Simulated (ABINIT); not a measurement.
# Quasiparticle gap of HCl (Imm2) in ABINIT

How does a plane-wave GW calculation on HCl (Imm2) run from the first input to the gap?

Calculated with ABINIT 10.8.3; LDA and many-body steps on it, plane waves.

**1. The starting structure**

The structure is orthorhombic, space group Imm2 (No. 44). Conventional cell: a = 4.251 Å, b = 5.748 Å, c = 4.344 Å, α = 90.00°, β = 90.00°, γ = 90.00°. Nearest to H lie 1 Cl at 1.28 Å. Nearest to Cl lie 1 H at 1.28 Å. Farther neighbours and most contacts between anions are not listed.

The cell and positions are those that the Materials Project relaxed with its own functionals (PBE, PBE+U or r2SCAN), kept fixed.

**2. Ground state**

This step: ABINIT 10.8.3; DFT, LDA, plane waves, norm-conserving pseudopotentials.

The ground-state density comes first.

File run.abi:

```
acell 3*1.0 Angstrom
rprim 
  -2.125369000000 2.874181000000 2.171904000000
  2.125369000000 -2.874181000000 2.171904000000
  2.125369000000 2.874181000000 -2.171904000000
ntypat 2
znucl 1 17
natom 2
typat 1 2
xred 
  0.686524000000 0.686524000000 0.000000000000
  0.981476000000 0.981476000000 0.000000000000
pp_dirpath "pseudos"
pseudos "H.upf, Cl.upf"
ecut 31
ngkpt 6 6 6
nshiftk 1
shiftk 0 0 0
kptopt 1
chksymbreak 0
nband 9
occopt 1
tolvrs 1e-10
nstep 60
prtwf 0
optforces 0
optstress 0
indata_prefix "in"
outdata_prefix "out"
tmpdata_prefix "tmp"
```

Run with:

```
$ OMP_NUM_THREADS=1 mpirun -n 8 abinit run.abi > log
```

Numbers of over 12 decimals in the logs are rounded to 6 here.

The log of the run:

```text
.Version 10.8.3 of ABINIT. v10.8.2 released Aug 2026.

 Symmetries : space group Im m 2 (# 44); Bravais oI (body-center ortho.)
================================================================================
 Values of the parameters that define the memory need of the present run
     intxc =       0    ionmov =       0      iscf =       7    lmnmax =       6
     lnmax =       6     mgfft =      40  mpssoang =       3    mqgrid =    3001
     natom =       2  nloc_mem =       1    nspden =       1   nspinor =       1
    nsppol =       1      nsym =       4    n1xccc =    2501    ntypat =       2
    occopt =       1   xclevel =       1
-    mband =           9        mffmem =           1         mkmem =           6
       mpw =        2974          nfft =       64000          nkpt =          46
================================================================================
  Rough estimation (10% accuracy) of disk space for files :
================================================================================

--------------------------------------------------------------------------------
------------- Echo of variables that govern the present computation ------------
--------------------------------------------------------------------------------
 -outvars: echo values of preprocessed input variables --------
            acell      1.8897261259E+00  1.8897261259E+00  1.8897261259E+00 Bohr

      chksymbreak           0
             ecut      3.10000000E+01 Hartree
-          fftalg         312

              ixc       -1012
              kpt      0.00000000E+00  0.00000000E+00  0.00000000E+00
                       1.66666667E-01  0.00000000E+00  0.00000000E+00
                       3.33333333E-01  0.00000000E+00  0.00000000E+00
                       5.00000000E-01  0.00000000E+00  0.00000000E+00
                       0.00000000E+00  1.66666667E-01  0.00000000E+00
                       1.66666667E-01  1.66666667E-01  0.00000000E+00
                       3.33333333E-01  1.66666667E-01  0.00000000E+00
                       5.00000000E-01  1.66666667E-01  0.00000000E+00
                      -3.33333333E-01  1.66666667E-01  0.00000000E+00
   [... 35 further rows ...]
                      -3.33333333E-01 -3.33333333E-01  3.33333333E-01
                       5.00000000E-01  5.00000000E-01  5.00000000E-01
         kptrlatt        6    0    0      0    6    0      0    0    6
          kptrlen      4.74253480E+01
P           mkmem           6
            natom           2
            nband           9
            ngfft          40      40      40
             nkpt          46
            nstep          60
             nsym           4
           ntypat           2
              occ      2.000000  2.000000  2.000000  2.000000  0.000000  0.000000
[...]
optforces           0
        optstress           0
            prtwf           0
            rprim     -2.1253690000E+00  2.8741810000E+00  2.1719040000E+00
[...]
spgroup          44

           tolvrs      1.00000000E-10

             xred      6.8652400000E-01  6.8652400000E-01  4.2882701720E-18
[...]
znucl        1.00000   17.00000

================================================================================

 chkinp: Checking input parameters for consistency.

================================================================================
== DATASET  1 ==================================================================
-   mpi_nproc: 8, omp_nthreads: 1 (-1 if OMP is not activated)

--- !DatasetInfo
iteration_state: {dtset: 1, }
dimensions: {natom: 2, nkpt: 46, mband: 9, nsppol: 1, nspinor: 1, nspden: 1, mpw: 2974, }
cutoff_energies: {ecut:  31.0, pawecutdg:  -1.0, }
electrons: {nelect:   8.00000000E+00, charge:   0.00000000E+00, occopt:   1.00000000E+00, tsmear:   1.00000000E-02, }

 Real(R)+Recip(G) space primitive vectors, cartesian coordinates (Bohr,Bohr^-1):
 R(1)= -4.0163653  5.4314149  4.1043037  G(1)=  0.0000000  0.0920570  0.1218233
 R(2)=  4.0163653 -5.4314149  4.1043037  G(2)=  0.1244907  0.0000000  0.1218233
 R(3)=  4.0163653  5.4314149 -4.1043037  G(3)=  0.1244907  0.0920570  0.0000000
 Unit cell volume ucvol=  3.5813410E+02 bohr^3
 Angles (23,13,12)=  1.18921441E+02  9.31896065E+01  1.17435492E+02 degrees

 getcut: wavevector=  0.0000  0.0000  0.0000  ngfft=  40  40  40
         ecut(hartree)=     31.000   => boxcut(ratio)=   2.01947

--- Pseudopotential description ------------------------------------------------
- H Generated using ONCVPSP code by D. R. Hamann
-  1.00000   1.00000  180309                  znucl, zion, pspdat
12 -1012 1 -1 1180                            pspcod,pspxc,lmax,lloc,mmax
     nproj     2     1     0
  pspatm : epsatm=    0.35439867
         --- l  ekb(1:nproj) -->
[...]
1   -0.275071
 pspatm: atomic psp has been read  and splines computed

- Cl Generated using ONCVPSP code by D. R. Hamann
- 17.00000   7.00000  180309                  znucl, zion, pspdat
12 -1012 2 -1 1016                            pspcod,pspxc,lmax,lloc,mmax
     nproj     2     2     2
  pspatm : epsatm=    8.88507506
         --- l  ekb(1:nproj) -->
[...]
2   -2.920207   -0.831515
 pspatm: atomic psp has been read  and splines computed

   7.39157898E+01                                ecore*ucvol(ha*bohr**3)
--------------------------------------------------------------------------------

_setup2: Arith. and geom. avg. npw (full set) are    2953.449    2953.434

================================================================================

--- !BeginCycle
iteration_state: {dtset: 1, }
solver: {iscf: 7, nstep: 60, nline: 4, wfoptalg: 0, }
tolerances: {tolvrs: 1.00E-10, }

     iter   Etot(hartree)      deltaE(h)  residm     vres2
 ETOT  1  -16.986997186249    -1.699E+01 3.231E-02 2.948E+01
 ETOT  2  -16.997900027410    -1.090E-02 3.547E-03 1.165E+00
 ETOT  3  -16.998214972832    -3.149E-04 7.386E-04 2.151E-01
 ETOT  4  -16.998238548964    -2.358E-05 7.122E-05 4.569E-03
 ETOT  5  -16.998238689967    -1.410E-07 5.028E-05 3.124E-04
 ETOT  6  -16.998238702043    -1.208E-08 1.126E-05 2.966E-05
 ETOT  7  -16.998238704138    -2.095E-09 7.740E-06 2.600E-06
 ETOT  8  -16.998238704323    -1.849E-10 2.360E-06 4.415E-08
 ETOT  9  -16.998238704325    -2.007E-12 1.276E-06 5.426E-10
 ETOT 10  -16.998238704325    -4.974E-14 6.435E-07 3.448E-11

 At SCF step   10       vres2   =  3.45E-11 < tolvrs=  1.00E-10 =>converged.

--- !ResultsGS
iteration_state: {dtset: 1, }
comment   : Summary of ground state results
lattice_vectors:
- [ -4.0163653,   5.4314149,   4.1043037, ]
- [  4.0163653,  -5.4314149,   4.1043037, ]
- [  4.0163653,   5.4314149,  -4.1043037, ]
lattice_lengths: [   7.90422,    7.90422,    7.90422, ]
lattice_angles: [118.921,  93.190, 117.435, ] # degrees, (23, 13, 12)
lattice_volume:   3.5813410E+02
convergence: {deltae: -4.974E-14, res2:  3.448E-11, residm:  6.435E-07, diffor:  0.000E+00, }
etotal    :  -1.69982387E+01
entropy   :   0.00000000E+00
fermie    :  -1.51276788E-01
cartesian_stress_tensor: null
pressure_GPa: null
xred      :
- [  6.8652E-01,   6.8652E-01,   4.2883E-18,  H]
- [  9.8148E-01,   9.8148E-01,   3.5982E-17, Cl]
cartesian_forces: null
force_length_stats: {min: null, max: null, mean: null, }

 Integrated electronic density in atomic spheres:
 ------------------------------------------------
 Atom  Sphere_radius  Integrated_density
    1        2.00000          2.01480631
    2        2.00000          5.11190617
================================================================================

 ----iterations are completed or convergence reached----

 Mean square residual over all n,k,spin=   35.486E-10; max=  64.352E-08
 reduced coordinates (array xred) for    2 atoms
       0.686524000000      0.686524000000      0.000000000000
       0.981476000000      0.981476000000      0.000000000000
 rms dE/dt=  0.0000E+00; max dE/dt=  0.0000E+00; dE/dt below (all hartree)
    1       0.000000000000      0.000000000000      0.000000000000
    2       0.000000000000      0.000000000000      0.000000000000

 cartesian coordinates (angstrom) at end:
    1      0.000000    -0.000000     2.982128
    2      0.000000     0.000000     4.263343
 length scales=  1.889726125908  1.889726125908  1.889726125908 bohr
              =  1.000000000000  1.000000000000  1.000000000000 angstroms
 prteigrs : about to open file out_EIG
 Fermi (or HOMO) energy (hartree) =  -0.15128   Average Vxc (hartree)=  -0.24360
 Eigenvalues (hartree) for nkpt=  46  k points:
 kpt#   1, nband=  9, wtk=  0.00463, kpt=  0.0000  0.0000  0.0000 (reduced coord)
  -0.65387   -0.28836   -0.15162   -0.15128    0.02526    0.16353    0.27094    0.30389
   0.33355
 prteigrs : prtvol=0 or 1, do not print more k-points.

--- !EnergyTerms
iteration_state     : {dtset: 1, }
comment             : Components of total free energy in Hartree
kinetic             :  6.04502886724509E+00
hartree             :  4.30758697992912E+00
xc                  : -4.74710327230213E+00
Ewald energy        : -9.88677228700087E+00
psp_core            :  2.06391376312545E-01
local_psp           : -1.51051018146092E+01
non_local_psp       :  2.18173144610020E+00
total_energy        : -1.69982387043252E+01
total_energy_eV     : -4.62545638884778E+02
band_energy         : -2.57755276071802E+00

== END DATASET(S) ==============================================================
================================================================================

 -outvars: echo values of variables after computation  --------
           etotal     -1.6998238704E+01
            nband           9
             nkpt          46
          spgroup          44
 [... the other variables as echoed above ...]

 Calculation completed.
```

It took 12 s on 8 MPI ranks of Arm Neoverse N1, shared host; peak memory 0.56 GiB.

This step gave:

| Quantity | Value |
| --- | --- |
| total energy | -462.5456 eV |
| gap | 4.804 eV |
| k of the valence top | 0, 0, 0 |
| k of the conduction bottom | 0, 0, 0 |
| least direct gap | 4.804 eV |

The gap is direct, at Γ.

[end of part 1 of 3]

[Paths, hosts, dates, memory and timing lines, banners, echoed tables and standing remarks are left out of the program output.]

[Logs are printed without paths, hosts, clocks, repeated set-up lines and the standing remarks that a program may print on its own settings, such as how far it seeks lower states.]

[Runs of the session that timed out or met a known fault of the program may be left out.]

[Hosts, paths, dates, database ids (printed as entryN), source tags and the programs' standing remarks are cut or masked in the printed files.]

[G0W0 gaps are taken among the corrected bands and points alone; a level outside them can change the order at an edge.]

[Where the unnamed code stands beside ABINIT at settings called matched, ABINIT's density can come from a denser mesh and the files from another edition; pairs whose starting gaps differed by over 0.03 eV were left out, so agreement reads better than it is.]
